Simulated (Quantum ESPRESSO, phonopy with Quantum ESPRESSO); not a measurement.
# SiC (Moissanite 3C): linear response and finite displacements, part 2 of 4

Aim: phonons of SiC (Moissanite 3C) by perturbation theory and by displaced supercells.

Quantum ESPRESSO 7.5; DFT LDA, scalar-relativistic, plane waves, PseudoDojo norm-conserving pseudopotentials.

So far. Step 2 (A probe with smearing): A gap of 1.3 eV opens on this mesh, so the crystal is taken as an insulator; the start stands at -5.0 GPa. Step 4 (Ground state): The cell stands at -0.069 GPa, close enough for phonons. The relaxed cell has a = 4.326 Å (conventional setting).

### 5. Phonons on a q mesh

Linear response treats each wavevector in the unit cell, with no supercell; the 2×2×2 mesh fixes the range of the force constants to be had.

Contents of ph.in:

```
phonons
&inputph
   prefix = 'x'
   outdir = './tmp'
   fildyn = 'x.dyn'
   tr2_ph = 1.0d-18
   epsil = .true.
   ldisp = .true.
   nq1 = 2
   nq2 = 2
   nq3 = 2
/
```

Run with:

```console
OMP_NUM_THREADS=1 mpirun -n 4 ph.x -nk 4 -in ph.in > ph.out
```

Numbers of over 12 decimals in the logs are rounded to 6 here.

Output:

```text
[banners, grids, parts of the stress and lines that vanish by symmetry left out]
[banner, memory and clock lines left out]
Program PHONON v.7.5

     ./tmp/x.save/

     IMPORTANT: XC functional enforced from input :
     Exchange-correlation= PW
                           (   1   4   0   0   0   0   0)
     Any further DFT definition will be discarded
     Please, verify this is what you really want

     G-vector sticks info

     Reading collected, re-writing distributed wavefunctions in ./tmp/

     Dynamical matrices for ( 2, 2, 2)  uniform grid of q-points
     (   3 q-points):
       N         xq(1)         xq(2)         xq(3)
       1   0.000000000   0.000000000   0.000000000
       2   0.353553391  -0.353553391   0.353553391
       3   0.000000000  -0.707106781   0.000000000

     Number and degeneracy of irreps per q-point
       N         xq(1)         xq(2)         xq(3)   N irreps
       1   0.000000000   0.000000000   0.000000000       2
        3   3
       2   0.353553391  -0.353553391   0.353553391       4
        1   1   2   2
       3   0.000000000  -0.707106781   0.000000000       4
        1   1   2   2

     Calculation of q =    0.0000000   0.0000000   0.0000000

     phonons

     bravais-lattice index     =            0
     lattice parameter (alat)  =       5.7800  a.u.
     unit-cell volume          =     136.5437 (a.u.)^3
     number of atoms/cell      =            2
     number of atomic types    =            2
     kinetic-energy cut-off    =      82.0000  Ry
     charge density cut-off    =     328.0000  Ry
     convergence threshold     =      1.0E-18
     beta                      =       0.7000
     number of iterations used =            4
     Exchange-correlation= PW
                           (   1   4   0   0   0   0   0)

     celldm(1)=    5.78001  celldm(2)=    0.00000  celldm(3)=    0.00000
     celldm(4)=    0.00000  celldm(5)=    0.00000  celldm(6)=    0.00000

     crystal axes: (cart. coord. in units of alat)
               a(1) = ( -0.7071  0.0000  0.7071 )
               a(2) = (  0.0000  0.7071  0.7071 )
               a(3) = ( -0.7071  0.7071  0.0000 )

     reciprocal axes: (cart. coord. in units 2 pi/alat)
               b(1) = ( -0.7071 -0.7071  0.7071 )
               b(2) = (  0.7071  0.7071  0.7071 )
               b(3) = ( -0.7071  0.7071 -0.7071 )

     Atoms inside the unit cell:

     Cartesian axes

     site n.  atom      mass           positions (alat units)
        1  Si     28.0850   tau(    1) = (    0.00000    0.00000    0.00000  )
        2  C      12.0110   tau(    2) = (   -0.35355    0.35355    0.35355  )

     Computing dynamical matrix for
                    q = (   0.0000000   0.0000000   0.0000000 )

     25 Sym.Ops. (with q -> -q+G )

     G cutoff =  277.5696  (  13731 G-vectors)     FFT grid: ( 36, 36, 36)
     number of k points=    47

     PseudoPot. # 1 for Si read from file:
     ./pseudo/Si.upf
     Pseudo is Norm-conserving + core correction, Zval =  4.0

     PseudoPot. # 2 for C  read from file:
     ./pseudo/C.upf
     Pseudo is Norm-conserving + core correction, Zval =  4.0

     Mode symmetry, T_d (-43m)  point group:

     Electric field:
     Dielectric constant
     Born effective charges in two ways

     Atomic displacements:
     There are    2 irreducible representations

     Representation     1      3 modes -  To be done

     Representation     2      3 modes -  To be done

     Alpha used in Ewald sum =   2.8000

     Electric Fields Calculation

      iter #   1   av.it.:   6.9
      thresh= 1.000E-02 alpha_mix =  0.700 |ddv_scf|^2 =  7.694E-08

      [... iterations left out ...]
      iter #   7   av.it.:  11.6
      thresh= 7.733E-10 alpha_mix =  0.700 |ddv_scf|^2 =  1.757E-20

     End of electric fields calculation

          Dielectric constant in cartesian axis

          (       6.907788214      -0.000000000       0.000000000 )
          (      -0.000000000       6.907788214      -0.000000000 )
          (      -0.000000000      -0.000000000       6.907788214 )

          Effective charges (d Force / dE) in cartesian axis without acoustic sum rule applied (asr)

           atom    1  Si    Mean Z*:        2.72025
      Ex  (        2.72025        0.00000       -0.00000 )
      Ey  (        0.00000        2.72025       -0.00000 )
      Ez  (       -0.00000       -0.00000        2.72025 )
           atom    2  C     Mean Z*:       -2.72762
      Ex  (       -2.72762       -0.00000        0.00000 )
      Ey  (       -0.00000       -2.72762        0.00000 )
      Ez  (        0.00000        0.00000       -2.72762 )

          Effective charges Sum: Mean:       -0.00737
             -0.00737       -0.00000        0.00000
             -0.00000       -0.00737        0.00000
              0.00000        0.00000       -0.00737

          Effective charges (d Force / dE) in cartesian axis with asr applied:
           atom    1  Si    Mean Z*:        2.72393
      E*x (        2.72393        0.00000       -0.00000 )
      E*y (        0.00000        2.72393       -0.00000 )
      E*z (       -0.00000       -0.00000        2.72393 )
           atom    2  C     Mean Z*:       -2.72393
      E*x (       -2.72393       -0.00000        0.00000 )
      E*y (       -0.00000       -2.72393        0.00000 )
      E*z (        0.00000        0.00000       -2.72393 )

     Representation #   1 modes #   1   2   3

     Self-consistent Calculation

      iter #   1   av.it.:   7.3
      thresh= 1.000E-02 alpha_mix =  0.700 |ddv_scf|^2 =  2.144E-07

      [... iterations left out ...]
      iter #   7   av.it.:  11.6
      thresh= 5.277E-10 alpha_mix =  0.700 |ddv_scf|^2 =  1.617E-19

     End of self-consistent calculation

     Convergence has been achieved

     Representation #   2 modes #   4   5   6

     Self-consistent Calculation

      iter #   1   av.it.:   5.9
      thresh= 1.000E-02 alpha_mix =  0.700 |ddv_scf|^2 =  6.227E-09

      [... iterations left out ...]
      iter #   7   av.it.:  11.7
      thresh= 2.265E-10 alpha_mix =  0.700 |ddv_scf|^2 =  1.602E-19

     End of self-consistent calculation

     Convergence has been achieved

     Number of q in the star =    1
     List of q in the star:
          1   0.000000000   0.000000000   0.000000000

          Dielectric constant in cartesian axis

          (       6.907788214      -0.000000000       0.000000000 )
          (      -0.000000000       6.907788214      -0.000000000 )
          (      -0.000000000      -0.000000000       6.907788214 )

          Effective charges (d Force / dE) in cartesian axis without acoustic sum rule applied (asr)

           atom    1  Si    Mean Z*:        2.72025
      Ex  (        2.72025        0.00000       -0.00000 )
      Ey  (        0.00000        2.72025       -0.00000 )
      Ez  (       -0.00000       -0.00000        2.72025 )
           atom    2  C     Mean Z*:       -2.72762
      Ex  (       -2.72762       -0.00000        0.00000 )
      Ey  (       -0.00000       -2.72762        0.00000 )
      Ez  (        0.00000        0.00000       -2.72762 )

          Effective charges Sum: Mean:       -0.00737
             -0.00737       -0.00000        0.00000
             -0.00000       -0.00737        0.00000
              0.00000        0.00000       -0.00737

          Effective charges (d Force / dE) in cartesian axis with asr applied:
           atom    1  Si    Mean Z*:        2.72393
      E*x (        2.72393        0.00000       -0.00000 )
      E*y (        0.00000        2.72393       -0.00000 )
      E*z (       -0.00000       -0.00000        2.72393 )
           atom    2  C     Mean Z*:       -2.72393
      E*x (       -2.72393       -0.00000        0.00000 )
      E*y (       -0.00000       -2.72393        0.00000 )
      E*z (        0.00000        0.00000       -2.72393 )

          Effective charges (d P / du) in cartesian axis

           atom      1Si
      Px  (        2.72025       -0.00000       -0.00000 )
      Py  (        0.00000        2.72025       -0.00000 )
      Pz  (       -0.00000       -0.00000        2.72025 )
           atom      2C
      Px  (       -2.72762       -0.00000        0.00000 )
      Py  (       -0.00000       -2.72762        0.00000 )
      Pz  (       -0.00000       -0.00000       -2.72762 )

     Diagonalizing the dynamical matrix

     q = (    0.000000000   0.000000000   0.000000000 )

 **************************************************************************
     freq (    1) =       0.030217 [THz] =       1.007946 [cm-1]
     freq (    2) =       0.030217 [THz] =       1.007946 [cm-1]
     freq (    3) =       0.030217 [THz] =       1.007946 [cm-1]
     freq (    4) =      23.927088 [THz] =     798.121758 [cm-1]
     freq (    5) =      23.927088 [THz] =     798.121758 [cm-1]
     freq (    6) =      23.927088 [THz] =     798.121758 [cm-1]
 **************************************************************************

     Mode symmetry, T_d (-43m)  point group:

     freq (   1-   3) =          1.0  [cm-1]   --> T_2  G_15 P_4   I+R
     freq (   4-   6) =        798.1  [cm-1]   --> T_2  G_15 P_4   I+R

     Calculation of q =    0.3535534  -0.3535534   0.3535534
     [... set-up and bands at k+q left out ...]

     Mode symmetry, C_3v (3m)   point group:

     Atomic displacements:
     There are    4 irreducible representations

     Representation     1      1 modes -  To be done

     Representation     2      1 modes -  To be done

     Representation     3      2 modes -  To be done

     Representation     4      2 modes -  To be done

     Message from routine init_vloc:
     Interpolation table for Vloc re-allocated

     Alpha used in Ewald sum =   2.8000

     Representation #   1 mode #   1

     Self-consistent Calculation

      iter #   1   av.it.:   7.1
      thresh= 1.000E-02 alpha_mix =  0.700 |ddv_scf|^2 =  2.963E-05

      [... iterations left out ...]
      iter #  10   av.it.:  10.2
      thresh= 1.730E-10 alpha_mix =  0.700 |ddv_scf|^2 =  1.150E-19

     End of self-consistent calculation

     Convergence has been achieved

     Representation #   2 mode #   2

     Self-consistent Calculation

[...]
[... iterations left out ...]
[...]
End of self-consistent calculation

     Convergence has been achieved

     Representation #   3 modes #   3   4

     Self-consistent Calculation

[...]
[... iterations left out ...]
[...]
End of self-consistent calculation

     Convergence has been achieved

     Representation #   4 modes #   5   6

     Self-consistent Calculation

[...]
[... iterations left out ...]
[...]
End of self-consistent calculation

     Convergence has been achieved

     Number of q in the star =    4
     List of q in the star:
          1   0.353553391  -0.353553391   0.353553391
          2  -0.353553391   0.353553391   0.353553391
          3   0.353553391   0.353553391  -0.353553391
          4  -0.353553391  -0.353553391  -0.353553391

     Diagonalizing the dynamical matrix

     q = (    0.353553391  -0.353553391   0.353553391 )

 **************************************************************************
     freq (    1) =       7.810162 [THz] =     260.518951 [cm-1]
     freq (    2) =       7.810162 [THz] =     260.518951 [cm-1]
     freq (    3) =      18.456751 [THz] =     615.650931 [cm-1]
     freq (    4) =      23.168611 [THz] =     772.821678 [cm-1]
     freq (    5) =      23.168611 [THz] =     772.821678 [cm-1]
     freq (    6) =      25.235008 [THz] =     841.749269 [cm-1]
 **************************************************************************

     Mode symmetry, C_3v (3m)   point group:

     freq (   1-   2) =        260.5  [cm-1]   --> E    L_3
     freq (   3-   3) =        615.7  [cm-1]   --> A_1  L_1
     freq (   4-   5) =        772.8  [cm-1]   --> E    L_3
     freq (   6-   6) =        841.7  [cm-1]   --> A_1  L_1

     Calculation of q =    0.0000000  -0.7071068   0.0000000
     [... set-up and bands at k+q left out ...]

     Mode symmetry, D_2d (-42m) point group:

     Atomic displacements:
     There are    4 irreducible representations

     Representation     1      1 modes -  To be done

     Representation     2      1 modes -  To be done

     Representation     3      2 modes -  To be done

     Representation     4      2 modes -  To be done

     Alpha used in Ewald sum =   2.8000

     Representation #   1 mode #   1

     Self-consistent Calculation

[...]
[... iterations left out ...]
[...]
End of self-consistent calculation

     Convergence has been achieved

     Representation #   2 mode #   2

     Self-consistent Calculation

[...]
[... iterations left out ...]
[...]
End of self-consistent calculation

     Convergence has been achieved

     Representation #   3 modes #   3   4

     Self-consistent Calculation

      iter #   1   av.it.:   7.3
      thresh= 1.000E-02 alpha_mix =  0.700 |ddv_scf|^2 =  1.307E-06

      [... iterations left out ...]
      iter #   7   av.it.:  11.4
      thresh= 6.817E-10 alpha_mix =  0.700 |ddv_scf|^2 =  4.040E-19

     End of self-consistent calculation

     Convergence has been achieved

     Representation #   4 modes #   5   6

     Self-consistent Calculation

      iter #   1   av.it.:   6.3
      thresh= 1.000E-02 alpha_mix =  0.700 |ddv_scf|^2 =  1.595E-07

      [... iterations left out ...]
      iter #   7   av.it.:  11.1
      thresh= 4.477E-10 alpha_mix =  0.700 |ddv_scf|^2 =  2.926E-19

     End of self-consistent calculation

     Convergence has been achieved

     Number of q in the star =    3
     List of q in the star:
          1   0.000000000  -0.707106781   0.000000000
          2   0.000000000   0.000000000  -0.707106781
          3  -0.707106781   0.000000000  -0.000000000

     Diagonalizing the dynamical matrix

     q = (    0.000000000  -0.707106781   0.000000000 )

 **************************************************************************
     freq (    1) =      10.982724 [THz] =     366.344243 [cm-1]
     freq (    2) =      10.982724 [THz] =     366.344243 [cm-1]
     freq (    3) =      19.028336 [THz] =     634.716971 [cm-1]
     freq (    4) =      23.046017 [THz] =     768.732367 [cm-1]
     freq (    5) =      23.046017 [THz] =     768.732367 [cm-1]
     freq (    6) =      24.898662 [THz] =     830.529956 [cm-1]
 **************************************************************************

     Mode symmetry, D_2d (-42m) point group:

     freq (   1-   2) =        366.3  [cm-1]   --> E    X_5  W_3
     freq (   3-   3) =        634.7  [cm-1]   --> B_2  X_3  W_2
     freq (   4-   5) =        768.7  [cm-1]   --> E    X_5  W_3
     freq (   6-   6) =        830.5  [cm-1]   --> A_1  X_1  W_1
```

Run time: 2.8 min. Hardware: 4 MPI ranks of Arm Neoverse V1, shared host.

Numbers from this step:

```
miss of the charge sum rule                                        : 0.007370 e
largest acoustic frequency at the zone centre before the sum rule  : 1.01 cm⁻¹
highest optical zone-centre mode (no LO-TO term)                   : 798.1 cm⁻¹
lowest optical zone-centre mode                                    : 798.1 cm⁻¹
mean high-frequency dielectric constant                            : 6.908
largest Born charge in size (third of the trace)                   : 2.728 e
lowest mode on the q mesh (acoustic ones at the zone centre apart) : 260.5 cm⁻¹
```

Frequencies (cm⁻¹) at each irreducible wavevector; negative means imaginary. Frequencies by wavevector:

```tsv
q (fractions)	star	mode 1	mode 2	mode 3	mode 4	mode 5	mode 6
0 0 0	1	1.01	1.01	1.01	798.1	798.1	798.1
0 0 -0.5	4	260.5	260.5	615.6	772.8	772.8	841.8
0 -0.5 -0.5	3	366.3	366.3	634.7	768.7	768.7	830.5
```

Born charge (rows field, columns displacement), before the sum rule (e), principal values of the symmetric part by kind of site:

```tsv
atom	atoms with these values	low	middle	high	mean
Si1	1	2.72	2.72	2.72	2.72
C2	1	-2.73	-2.73	-2.73	-2.73
```

In full for Si1:

```
2.72 0.00 0.00
0.00 2.72 0.00
0.00 0.00 2.72
```

High-frequency dielectric tensor:

```
6.91 0.00 0.00
0.00 6.91 0.00
0.00 0.00 6.91
```

The acoustic modes at Γ come out as far as 1.0 cm⁻¹ from zero, where they should vanish, a small numerical error; the Born charges miss their sum rule by 0.0074 e, which is good.

### 6. Fourier transform to real space

The dynamical matrices of the mesh are Fourier-transformed to force constants in real space, after the long-range dipole part is taken out.

Contents of q2r.in:

```
&input
   fildyn = 'x.dyn'
   zasr = 'simple'
   flfrc = 'x.fc'
/
```

Run with:

```console
q2r.x < q2r.in > q2r.out
```

Output:

```text
[banners, grids, parts of the stress and lines that vanish by symmetry left out]
[banner, memory and clock lines left out]
Program Q2R v.7.5

  reading grid info from file x.dyn0

  reading force constants from file x.dyn1
 macroscopic fields = T
   6.90779  -0.00000  -0.00000
  -0.00000   6.90779  -0.00000
[...]
na=            1
[...]
na=            2
[...]
-0.00000  -2.72762   0.00000
   0.00000   0.00000  -2.72762
  alpha Ewald:   0.846249
  nqs=            1
 q=   0.00000000  0.00000000  0.00000000
  reading force constants from file x.dyn2
  alpha Ewald:   0.846249
  nqs=            4
 q=   0.35355339 -0.35355339  0.35355339
[...]
reading force constants from file x.dyn3
  alpha Ewald:   0.846249
  nqs=            3
[...]
q=   0.00000000  0.00000000 -0.70710678
 q=  -0.70710678  0.00000000 -0.00000000

      q-space grid ok, #points =    8

      fft-check warning: sum of imaginary terms = 2.863163E-09
```

It took 0.45 s on 1 thread.

### 7. Interpolated phonon bands

From the force constants any wavevector is cheap; points of the mesh come back as solved, but for the sum rule and, in polar crystals, the LO-TO term at Γ; the rest is interpolation.

Contents of matdyn.in:

```
&input
   asr = 'simple'
   flfrc = 'x.fc'
   flfrq = 'x.freq'
   flvec = 'x.modes'
   q_in_band_form = .true.
   q_in_cryst_coord = .true.
/
8
  0.0000000   0.0000000   0.0000000  12  ! GAMMA
  0.0000000   0.5000000   0.5000000  12  ! X
 -0.0000000   0.6250000   0.3750000   1  ! U
 -0.3750000   0.3750000  -0.0000000  12  ! K
  0.0000000   0.0000000   0.0000000  12  ! GAMMA
 -0.0000000   0.5000000  -0.0000000  12  ! L
 -0.2500000   0.5000000   0.2500000  12  ! W
  0.0000000   0.5000000   0.5000000   1  ! X
```

Run with:

```console
matdyn.x -in matdyn.in > matdyn.out
```

Output:

```text
[banner, memory and clock lines left out]
Program MATDYN v.7.5

 mass for atomic type   1 not given; uses mass from file x.fc
 mass for atomic type   2 not given; uses mass from file x.fc
```

Elapsed: 0.46 s, on 1 thread.

Numbers from this step:

| Item | Value |
| --- | --- |
| lowest frequency on the path | 0 cm⁻¹ |

Matdyn.x, sum rule simple. Phonon branches along the path, in cm⁻¹:

```tsv
point	branch 1	branch 2	branch 3	branch 4	branch 5	branch 6
Γ	0	0	0	798	798	973
halfway	253	253	409	782	782	922
X	366	366	635	769	769	830
halfway	360	400	618	768	772	825
U	341	466	575	768	776	816
jump to K	341	466	575	768	776	816
halfway	207	311	426	783	789	899
Γ	0	0	0	798	798	973
halfway	182	182	403	786	786	925
L	260	260	616	773	773	842
halfway	311	399	580	772	783	819
W	393	468	551	770	779	807
halfway	379	407	603	769	774	819
X	366	366	635	769	769	830
```

The phonon branches as a text plot (rows in cm⁻¹):

```
    953 |******                   **********
    913 |      **               **          **
    872 |        **            *              ***
    831 |          ************                  *******     ****
    791 |**********    ****************************************
    750 |          **********                             *******
    710 |
    669 |
    629 |           ****                         ***          ***
    588 |          *    **                      *   ***     **
    548 |         *       ***                  *       *****
    507 |        *        ** **               *
    466 |       *        *  ** *             *         *****
    426 |      *        *     * *                           **
    385 |            ***         *          *        **  ********
    345 |     *   *** ******   *           *           **
    304 |       **          **  * *                 ***
    264 |    * *              *  *        *     *****
    223 |   * *                ** **     *   ***
    183 |    *                   *  *       *
    142 |  **                     **    * **
    101 |  *                       ****  *
     61 | *                         *** *
     20 |*                           ***
         Γ           X  U|K            Γ         L        W     X
```

All branches are real along the path.

(Continued in part 3 of 4.)

[Host names and launcher messages were left out of these logs when they were recorded.]

[Logs are printed without paths, hosts, clocks, repeated set-up lines and the standing remarks that a program may print on its own settings, such as how far it seeks lower states.]

[Hosts, paths, dates, database ids (printed as entryN), source tags and the programs' standing remarks are cut or masked in the printed files.]
